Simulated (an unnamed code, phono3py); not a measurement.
Records of electronic-structure calculations.

### GaN (P6_3mc): solver, mesh and scattering choices in phono3py

It takes space group P6_3mc (No. 186, hexagonal). The conventional cell has a = 3.152 Å, b = 3.152 Å, c = 5.138 Å, α = 90.00°, β = 90.00°, γ = 120.00°. Nearest to Ga lie 4 N at 1.93 Å. Nearest to N lie 4 Ga at 1.93 Å. Farther neighbours and most contacts between anions are not listed.

```xyz
4
Lattice="3.1516 0.0000 0.0000 -1.5758 2.7294 0.0000 0.0000 0.0000 5.1383" Properties=species:S:1:pos:R:3 pbc="T T T"
Ga    0.0000    1.8196   -0.0036
Ga    1.5758    0.9098    2.5656
N     0.0000    1.8196    1.9305
N     1.5758    0.9098    4.4996
```

```
method                                          : DFT LDA, scalar-relativistic, plane waves, PAW; PAW set soft_1; phono3py on the unnamed code's force constants (and 1 further level or step)
program                                         : the unnamed code and phono3py 4.10.0
settings of one run                             : third order supercell 3×3×2, 3×3×2 supercell, pair cutoff 3.354 Å, dipole term on, q-mesh of the transport sums 19×19×9, isotopes natural, solver RTA, delta function tetrahedron
notes                                           : The database entry behind the starting cell differs from later determinations by our own check (about 0.3 % short, ideal inner coordinate). The last step of the mesh series (21x21x11 to 27x27x15) moves κ at 300 K by +1.5 %, while the coarsest mesh gives 73 % of the densest value. A measured thermal conductivity near room temperature is 210 W/m/K (arXiv:1611.05714); the calculated 274 W/m/K differs by +30 %. Four-phonon, defect and boundary scattering, which are left out, would lower the calculated value; thermal expansion is left out too.
κ at 300 K, RTA, natural isotopes, mesh 19×19×9 : 258 W/m/K
κ at 300 K, RTA, pure, mesh 19×19×9             : 395 W/m/K
κ at 300 K, with coherences, mesh 19×19×9       : 258 W/m/K
κ at 300 K, no dipole term, mesh 19×19×9        : 261 W/m/K
```

On these constants κ of GaN at 300 K is 258 W/(m K) in the base run, by relaxation time; smearing and coherences move that between 250 and 258. The full solution gives 274 W/(m K) (unnamed code's run on the same constants, with coherences). On the same constants and mesh the unnamed code's figure, which includes its coherence part, and phono3py's, which doesn't, differ by up to 0.16 %; with phono3py's own coherence part added, which is defined differently, the largest difference is 0.10 %.

Wall times in the study that this comes from, which may hold more runs than are used here (LDA, GaN, 4 atoms in the unit cell, supercell 3×3×2, third-order supercell 3×3×2), on shared hosts:

| program | run | k-mesh | cutoff | dense mesh | hardware | runs | wall time |
| --- | --- | --- | --- | --- | --- | --- | --- |
| phono3py | three-phonon scattering from given force constants | – | – | 19×19×9 | 8 threads of Intel Xeon at 2.70GHz | 10 | 54 to 67 s each |
| phono3py | three-phonon scattering from given force constants (altered settings) | – | – | 5×5×3 | 8 threads of Intel Xeon at 2.70GHz | 1 | 1.3 s |
| phono3py | three-phonon scattering from given force constants (altered settings) | – | – | 7×7×5 | 8 threads of Intel Xeon at 2.70GHz | 1 | 2.4 s |
| phono3py | three-phonon scattering from given force constants (altered settings) | – | – | 11×11×7 | 8 threads of Intel Xeon at 2.70GHz | 1 | 7.5 s |
| phono3py | three-phonon scattering from given force constants | – | – | 15×15×9 | 8 threads of Intel Xeon at 2.70GHz | 1 | 30 s |
| phono3py | three-phonon scattering from given force constants | – | – | 21×21×11 | 8 threads of Intel Xeon at 2.70GHz | 1 | 2.3 min |
| phono3py | three-phonon scattering from given force constants | – | – | 27×27×15 | 8 threads of Intel Xeon at 2.70GHz | 2 | 1.8 s to 10 min each |
| phono3py | three-phonon scattering from given force constants (altered settings) | – | – | – | 8 threads of Intel Xeon at 2.70GHz | 1 | 5.3 s |
| unnamed code | finite-displacement phonons and thermal conductivity | 9×9×6 | 420 eV | 19×19×9 | 1 × NVIDIA GB200 (shared by up to 2 runs) with 18 threads of Arm Neoverse V2 | 1 | 11 min |

Each time is that of one step. Some steps read the files of earlier runs, which need not all be listed here.

[Logs are printed without paths, hosts, clocks, repeated set-up lines and the standing remarks that a program may print on its own settings, such as how far it seeks lower states.]

[Hosts, paths, dates, database ids (printed as entryN), source tags and the programs' standing remarks are cut or masked in the printed files.]

[A step with changed settings may run another functional than the one named; its input shows which.]
